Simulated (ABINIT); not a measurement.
Two runs on BaTiO3 (P4mm).

It takes space group P4mm (No. 99, tetragonal). The conventional cell has a = 3.990 Å, b = 3.990 Å, c = 4.023 Å, α = 90.00°, β = 90.00°, γ = 90.00°. Ba has 12 O at 2.80 to 2.87 Å nearest. Ti has 6 O at 1.84 to 2.18 Å nearest. Nearest to O lie 2 Ti at 1.84 to 2.18 Å and 4 Ba at 2.82 Å. Nearest to O lie 2 Ti at 2.00 Å and 4 Ba at 2.80 to 2.87 Å. Farther neighbours and most contacts between anions are not listed.

```
Ba Ti O
1.0
     3.99048    0.00000    0.00000
     0.00000    3.99048    0.00000
     0.00000    0.00000    4.02303
Ba Ti O
1 1 3
Direct
  0.00000 0.00000 0.00000
  0.50000 0.50000 0.52200
  0.50000 0.50000 0.97900
  0.50000 0.00000 0.48800
  0.00000 0.50000 0.48800
```

The cell and positions come from the Crystallography Open Database and are kept as given unless a step says otherwise. Spin-orbit coupling is left out unless a run names it.

The first (ABINIT, G0W0 on LDA, norm-conserving files, 2×2×2 mesh, 120 bands, screening to 106.1 eV, Godby-Needs plasmon pole) moved the gap on the mesh from 1.77 eV to 3.43 eV.

What gap does the second give (ABINIT, G0W0 on LDA, norm-conserving files, 2×2×2 mesh, 120 bands, screening to 106.1 eV, contour deformation)?

3.43 eV, that is +0.001 eV from the first. These two treatments agree here; that need not hold for other pole counts or grids.

The 2×2×2 mesh is coarse for this cell, which bears on the long-range parts of exchange and screening.

The many-body steps are scalar-relativistic: spin-orbit coupling is not in them.

Measured cost of this study's runs, whether or not they are used above (ABINIT, LDA, BaTiO3, 5 atoms, cutoff 38 Ha), all on 4 MPI ranks of Arm Neoverse V2, shared host:

| run | k-mesh | bands | screening cutoff | frequencies | wall time |
| --- | --- | --- | --- | --- | --- |
| SCF | 6×6×6 | – | – | – | 63 s |
| states at fixed density | 2×2×2 | 132 | – | – | 38 s |
| screening | 2×2×2 | 120 | 3.9 Ha | plasmon pole | 16 s |
| G0W0 self-energy | 2×2×2 | 120 | 3.9 Ha | plasmon pole | 25 s |
| screening | 2×2×2 | 120 | 3.9 Ha | – | 30 s |
| G0W0 self-energy | 2×2×2 | 120 | 3.9 Ha | contour deformation | 18 s |

Each time is that of one step. Some steps read the files of earlier runs, which need not all be listed here.

[Paths, hosts, dates, memory and timing lines, banners, echoed tables and standing remarks are left out of the program output.]

[Logs are printed without paths, hosts, clocks, repeated set-up lines and the standing remarks that a program may print on its own settings, such as how far it seeks lower states.]

[Runs of the session that timed out or met a known fault of the program may be left out.]

[Hosts, paths, dates, database ids (printed as entryN), source tags and the programs' standing remarks are cut or masked in the printed files.]

[G0W0 gaps are taken among the corrected bands and points alone; a level outside them can change the order at an edge.]

[Where the unnamed code stands beside ABINIT at settings called matched, ABINIT's density can come from a denser mesh and the files from another edition; pairs whose starting gaps differed by over 0.03 eV were left out, so agreement reads better than it is.]
